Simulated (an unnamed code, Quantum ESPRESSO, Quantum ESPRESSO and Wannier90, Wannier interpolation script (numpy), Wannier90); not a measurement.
# Spin Hall response of ZnPt

Aim: the intrinsic spin Hall conductivity of ZnPt and its change with filling.

Program: Quantum ESPRESSO and Wannier90. Level of theory: PBE, plane waves, spinors with spin–orbit coupling; Wannier interpolation. Results are calculated unless marked as measured.

Most raw output is cut from this account.

## (1) Set-up

It takes space group P4/mmm (No. 123, tetragonal). The conventional cell has a = 2.864 Å, b = 2.864 Å, c = 3.510 Å, α = 90.00°, β = 90.00°, γ = 90.00°. Nearest to Zn lie 8 Pt at 2.68 Å and 4 Zn at 2.86 Å. Nearest to Pt lie 8 Zn at 2.68 Å and 4 Pt at 2.86 Å. Farther neighbours are not listed.

The cell is taken from the Crystallography Open Database. 

## (2) SCF on spinors

A spin Hall current needs spin–orbit coupling here, so the states are spinors from the start. The run fixes the density and the energy scale for the windows of the Wannier step.

scf.in reads:

```
&control
  calculation = 'scf', prefix = 'w', outdir = './tmp', pseudo_dir = './pseudo'
/
&system
  ibrav = 0, nat = 2, ntyp = 2
  ecutwfc = 71
  occupations = 'smearing', smearing = 'fd', degauss = 0.003675
  nbnd = 55
  noncolin = .true., lspinorb = .true.
/
&electrons
  conv_thr = 1e-09, mixing_beta = 0.4, mixing_mode = 'plain', electron_maxstep = 100
/
CELL_PARAMETERS angstrom
 2.86400000 0.00000000 0.00000000
 0.00000000 2.86400000 0.00000000
 0.00000000 0.00000000 3.51000000
ATOMIC_SPECIES
 Zn 1.0 Zn.upf
 Pt 1.0 Pt.upf
ATOMIC_POSITIONS crystal
 Zn 0.50000000 0.50000000 0.50000000
 Pt 0.00000000 0.00000000 0.00000000
K_POINTS automatic
 7 7 6 0 0 0
```

Run with:

```
$ OMP_NUM_THREADS=1 mpirun -n 2 pw.x -nk 2 -in scf.in > scf.out
```

It took 82 s on 2 MPI ranks of Intel Xeon at 2.70GHz, shared host.

Numbers from this step:

```
Fermi energy : 20.28 eV
```

The run, held to time reversal, converged; its Fermi energy lies at 20.28 eV on this program's zero.

## (3) Reference path

A path that lies mostly off the mesh serves as the test of the interpolation.

bands.in reads:

```
&control
  calculation = 'bands', prefix = 'w', outdir = './tmp', pseudo_dir = './pseudo', verbosity = 'low'
/
&system
  ibrav = 0, nat = 2, ntyp = 2
  ecutwfc = 71
  occupations = 'smearing', smearing = 'fd', degauss = 0.003675
  nbnd = 55
  noncolin = .true., lspinorb = .true.
/
&electrons
  conv_thr = 1e-09, mixing_beta = 0.4, mixing_mode = 'plain', electron_maxstep = 100, diago_full_acc = .true.
/
CELL_PARAMETERS angstrom
 2.86400000 0.00000000 0.00000000
 0.00000000 2.86400000 0.00000000
 0.00000000 0.00000000 3.51000000
ATOMIC_SPECIES
 Zn 1.0 Zn.upf
 Pt 1.0 Pt.upf
ATOMIC_POSITIONS crystal
 Zn 0.50000000 0.50000000 0.50000000
 Pt 0.00000000 0.00000000 0.00000000
K_POINTS crystal_b
6
 0.00000000 0.00000000 0.00000000 10
 0.00000000 0.50000000 0.00000000 10
 0.50000000 0.50000000 0.00000000 10
 0.00000000 0.00000000 0.00000000 10
 0.00000000 0.00000000 0.50000000 10
 0.00000000 0.50000000 0.50000000 10
```

Run with:

```
$ OMP_NUM_THREADS=1 mpirun -n 2 pw.x -nk 2 -in bands.in > bands.out
```

Wall time 56 s (2 MPI ranks).

## (4) States on the Wannier mesh

This interface needs every point of a uniform mesh, without symmetry, and many empty states for the outer window.

nscf.in reads:

```
&control
  calculation = 'nscf', prefix = 'w', outdir = './tmp', pseudo_dir = './pseudo', verbosity = 'low'
/
&system
  ibrav = 0, nat = 2, ntyp = 2
  ecutwfc = 71
  occupations = 'smearing', smearing = 'fd', degauss = 0.003675
  nbnd = 90
  noncolin = .true., lspinorb = .true.
  nosym = .true., noinv = .true.
/
&electrons
  conv_thr = 1e-09, mixing_beta = 0.4, mixing_mode = 'plain', electron_maxstep = 100, diago_full_acc = .true.
/
CELL_PARAMETERS angstrom
 2.86400000 0.00000000 0.00000000
 0.00000000 2.86400000 0.00000000
 0.00000000 0.00000000 3.51000000
ATOMIC_SPECIES
 Zn 1.0 Zn.upf
 Pt 1.0 Pt.upf
ATOMIC_POSITIONS crystal
 Zn 0.50000000 0.50000000 0.50000000
 Pt 0.00000000 0.00000000 0.00000000
K_POINTS crystal
100
 0.0000000000 0.0000000000 0.0000000000 0.01000000
 0.0000000000 0.0000000000 0.2500000000 0.01000000
 0.0000000000 0.0000000000 0.5000000000 0.01000000
 ... (the rest of the uniform mesh)
```

Run with:

```
$ OMP_NUM_THREADS=1 mpirun -n 2 pw.x -nk 2 -in nscf.in > nscf.out
```

Run time: 3.5 min. Hardware: 2 MPI ranks.

## (5) Overlaps, projections and spin matrices

Overlaps between neighbouring points give spreads and the position operator; the spin matrices serve the spin current.

pw2wan.in reads:

```
&inputpp
  outdir = './tmp', prefix = 'w', seedname = 'w'
  write_mmn = .true., write_amn = .true., write_spn = .true., spn_formatted = .true.
/
```

Run with:

```
$ OMP_NUM_THREADS=1 mpirun -n 2 pw2wannier90.x -in pw2wan.in > pw2wannier90.out
```

Elapsed: 51 s, on 2 MPI ranks.

## (6) Wannier90

The subspace is chosen for smoothness across the zone with the frozen states kept; with no localisation steps the functions are the projections of the trial orbitals on that subspace.

w.win reads:

```
num_wann = 36
num_bands = 74
exclude_bands = 1-16
dis_win_max = 62.5
dis_froz_max = 23.28
dis_num_iter = 40
dis_conv_tol = 1e-7
dis_mix_ratio = 0.8
num_iter = 0
conv_tol = 1e-6
conv_window = 4
num_print_cycles = 50
guiding_centres = true
spinors = true
spn_formatted = true
write_u_matrices = true
begin projections
f=0.500000,0.500000,0.500000:s;p;d
f=0.000000,0.000000,0.000000:s;p;d
end projections
begin unit_cell_cart
ang
 2.86400000 0.00000000 0.00000000
 0.00000000 2.86400000 0.00000000
 0.00000000 0.00000000 3.51000000
end unit_cell_cart
begin atoms_frac
Zn 0.50000000 0.50000000 0.50000000
Pt 0.00000000 0.00000000 0.00000000
end atoms_frac
mp_grid = 5 5 4
begin kpoints
 0.0000000000 0.0000000000 0.0000000000
 0.0000000000 0.0000000000 0.2500000000
 0.0000000000 0.0000000000 0.5000000000
 ... (the rest of the uniform mesh)
end kpoints
```

Run with:

```
$ OMP_NUM_THREADS=1 mpirun -n 2 wannier90.x w > wannier90.out
```

Wannier90's subspace iteration was stopped at its cap, which is common practice; the check of the interpolation is the first test of the model.

Numbers from this step:

- gauge-invariant spread: 22.89 Å²
- diagonal spread: 3.93e-4 Å²
- off-diagonal spread: 18.71 Å²
- total spread: 41.60 Å²

## (7) Check of the interpolation

Before any sum the model is held against the path.

w.win reads:

```
(the same file with)
geninterp = true
```

Run with:

```
$ OMP_NUM_THREADS=1 postw90.x w > geninterp.out
```

Wannier model against the run's bands. Electronic bands along the path, in eV, zero at the Fermi level; # counts the bands kept:

```csv
point,#7,#8,#9,#10,#11,#12,#13,#14
Γ,-1.87,-1.87,-1.61,-1.61,-0.78,-0.78,2.18,2.18
halfway,-3.17,-3.17,-2.11,-2.11,-1.47,-1.47,3.41,3.41
X,-4.19,-4.19,-2.80,-2.80,-1.63,-1.63,1.05,1.05
halfway,-3.28,-3.28,-2.11,-2.11,-1.57,-1.57,1.00,1.00
M,-2.35,-2.35,-0.89,-0.89,-0.22,-0.22,0.06,0.06
halfway,-3.16,-3.16,-2.50,-2.50,-2.12,-2.12,4.33,4.33
Γ,-1.87,-1.87,-1.61,-1.61,-0.78,-0.78,2.18,2.18
halfway,-2.47,-2.47,-1.98,-1.98,-0.93,-0.93,-0.47,-0.47
Z,-3.21,-3.21,-2.36,-2.36,-1.73,-1.73,-1.01,-1.01
halfway,-2.73,-2.73,-2.12,-2.12,-1.60,-1.60,-1.37,-1.37
R,-2.19,-2.19,-1.93,-1.93,-1.32,-1.32,-1.08,-1.08
```

The same for DFT:

```
point     #7     #8     #9    #10    #11    #12    #13    #14
    Γ  -1.87  -1.87  -1.61  -1.61  -0.78  -0.78   2.18   2.18
    X  -4.30  -4.30  -2.80  -2.80  -1.63  -1.63   1.07   1.07
    M  -2.35  -2.35  -0.93  -0.93  -0.27  -0.27   0.06   0.06
    Γ  -1.87  -1.87  -1.61  -1.61  -0.78  -0.78   2.18   2.18
    Z  -3.21  -3.21  -2.36  -2.36  -1.73  -1.73  -1.01  -1.01
    R  -2.21  -2.21  -1.93  -1.93  -1.35  -1.35  -1.08  -1.08
```

Numbers from this step:

```yaml
miss_along_the_path_near_the_fermi_energy_r_m_s: 0.0185 eV
miss_along_the_path_near_the_fermi_energy_largest: 0.0565 eV
```

## (8) Berry-phase sums

The spin Berry curvature peaks sharply where spin–orbit coupling splits states near the Fermi energy, so the sum is repeated on finer meshes, and a temperature smooths the occupation step.

A script takes Wannier90's subspace and gauge as they are, with no iterations of its own, and reads the exact spin matrices. Pairs of states closer than 0.02 eV are damped in the spin and orbital sums (the key broadening serves the optics alone). Meshes are rounded to multiples of the Wannier mesh, and the results are averaged over the point group, which imposes its zeros and equalities. 

berry.in reads:

```
seed = w
model = wannier90
reduce_mesh = true
fermi_energy = 20.27906
temperature = 100
threads = 2
electrons = 22
meshes = 20 20 16  40 40 32  65 65 52
outer_window = 9.55 62.5
frozen_window = 9.55 23.28
broadening = 0.1
```

Run with:

```
$ python berry.py berry.in
```

Wall time 1.9 min (2 threads); peak memory 0.45 GiB.

Counting electrons on the dense mesh moves the Fermi energy by -137 meV from the typed one; the mesh and smearing of the self-consistent run and the miss of the model all enter. All sums of the script use the moved value.

The model follows the run's bands within 1.5 eV of the Fermi energy to 18 meV r.m.s. and 56 meV at worst, inside the 50 and 400 meV that were set as limits.

On the meshes from coarse to fine the spin Hall component z:xy at 100 K reads 294, 286 and 275 (hbar/e) S/cm. The last step changes it by about 4 %, in the same direction as the step before and not much less, so it is still drifting.

T = 100 K, mesh [65, 65, 52]. The spin Hall conductivity by shift of the Fermi energy, zero at the neutral filling; values in (hbar/e) S/cm:

| shift of the Fermi energy (eV) | z:xy | x:yz | y:zx |
| --- | --- | --- | --- |
| -1.50 | -64.9 | 870 | 1279 |
| -1.40 | 34.7 | 1083 | 1290 |
| -1.35 | 43.4 | 1191 | 1340 |
| -1.25 | 124 | 1324 | 1416 |
| -1.20 | 216 | 1310 | 1400 |
| -1.10 | 397 | 1292 | 1381 |
| -1.00 | 472 | 1189 | 1272 |
| -0.95 | 480 | 1126 | 1201 |
| -0.85 | 464 | 986 | 1024 |
| -0.75 | 386 | 858 | 862 |
| -0.70 | 375 | 807 | 805 |
| -0.60 | 352 | 731 | 715 |
| -0.55 | 342 | 696 | 675 |
| -0.45 | 326 | 645 | 616 |
| -0.35 | 307 | 601 | 563 |
| -0.30 | 300 | 581 | 541 |
| -0.20 | 286 | 552 | 505 |
| -0.10 | 280 | 531 | 476 |
| -0.05 | 285 | 527 | 466 |
| 0.00 | 275 | 522 | 455 |
| 0.05 | 276 | 521 | 450 |
| 0.10 | 282 | 519 | 448 |
| 0.20 | 283 | 514 | 452 |
| 0.30 | 234 | 489 | 440 |
| 0.35 | 215 | 477 | 435 |
| 0.45 | 178 | 446 | 420 |
| 0.55 | 146 | 425 | 409 |
| 0.60 | 132 | 409 | 400 |
| 0.70 | 114 | 385 | 386 |
| 0.75 | 100 | 378 | 383 |
| 0.85 | 78.9 | 354 | 368 |
| 0.95 | 63 | 341 | 362 |
| 1.00 | 51.5 | 329 | 353 |
| 1.10 | 42.8 | 316 | 346 |
| 1.20 | 27.8 | 300 | 336 |
| 1.25 | 27.8 | 294 | 331 |
| 1.35 | 18.8 | 282 | 323 |
| 1.40 | 18.9 | 278 | 322 |
| 1.50 | 15.2 | 270 | 314 |

## (9) Spin Hall conductivity by postw90

postw90 gives one component by its own formula, as a check of size and sign.

w.win reads:

```
(the same file with)
berry = true
berry_task = shc
shc_method = qiao
berry_kmesh = 15 15 12
shc_alpha = 1
shc_beta = 2
shc_gamma = 3
kubo_adpt_smr = false
kubo_smr_fixed_en_width = 0.05
fermi_energy_min = 19.2791
fermi_energy_max = 21.2791
fermi_energy_step = 0.1
```

Run with:

```
$ OMP_NUM_THREADS=1 mpirun -n 2 postw90.x w > shc.out
```

T = 0 K, mesh [15, 15, 12]. Spin Hall conductivity, z:xy against shift of the Fermi energy, zero at the Fermi energy typed for the model:

| shift of the Fermi energy (eV) | spin Hall conductivity, z:xy ((hbar/e) S/cm) |
| --- | --- |
| -1.000 | 412 |
| -0.900 | 350 |
| -0.800 | 306 |
| -0.700 | 253 |
| -0.600 | 264 |
| -0.500 | 197 |
| -0.400 | 168 |
| -0.300 | 238 |
| -0.200 | 212 |
| -0.100 | 217 |
| 0.000 | 212 |
| 0.100 | 192 |
| 0.200 | 190 |
| 0.300 | 138 |
| 0.400 | 130 |
| 0.500 | 95.9 |
| 0.600 | 23 |
| 0.700 | 14.5 |
| 0.800 | 7.1 |
| 0.900 | 3.7 |
| 1.000 | 27.1 |

The scan is centred on the Fermi energy typed for the model. At zero temperature and on this coarse mesh it is a rough check: at zero shift it gives 212, and the dense sum at 100 K gave 275 for this component, at a Fermi energy moved by -137 meV. The two also damp close pairs of states differently (0.05 and 0.02 eV), which matters where spin–orbit splittings are that small.

## (10) A check by hand

The volume an atom is 14.40 Å³, and its cube root, d = 2.43 Å, serves as a length scale. One conductance quantum over that length gives (e²/h)/d = 3.874×10⁻⁵ S / 2.43×10⁻⁸ cm = 1594 S/cm. The computed 275 (ħ/e) × S/cm is 0.17 of that. For a sample with a resistivity of 50 μΩ cm (σ = 2×10⁴ S/cm, a value assumed for the example) the spin Hall angle, θ = (2e/ħ) σ_s/σ, would be 2 × 275/20000 = 2.8 %; authors who leave out the factor 2 quote half of that.

## (11) Outcome

```
spin Hall conductivity z:xy (spin:current,field) at 100 K : 275 (hbar/e) S/cm
Wannier functions                                         : 36, miss along the path 18 meV r.m.s. near the Fermi energy
```

What this shows: The spin Hall conductivity z:xy is 275 (hbar/e) S/cm. Within ±1.0 eV this spin Hall component is largest in size, about 487, with the Fermi energy shifted by -0.90 eV; away from zero shift the mesh wasn't checked. The largest component of the tensor is another one, x:yz with 522 on the last mesh and 529 on the one before. Only the intrinsic part is computed; wherever there are carriers, scattering adds side-jump and skew parts of either sign.

[Logs and program files are shortened in this print: banners, set-up blocks, solver, clock and traceback lines can be left out without a mark of their own.]

[Logs are printed without paths, hosts, clocks, repeated set-up lines and the standing remarks that a program may print on its own settings, such as how far it seeks lower states.]

[Hosts, paths, dates, database ids (printed as entryN), source tags and the programs' standing remarks are cut or masked in the printed files.]

[Where a cell is said to come from a database of computed structures, the database is the Materials Project.]

[Lattice constants of own cells that a recipe calls measured were typed without a cited source.]

[This study's Quantum ESPRESSO runs used version 7.5.]
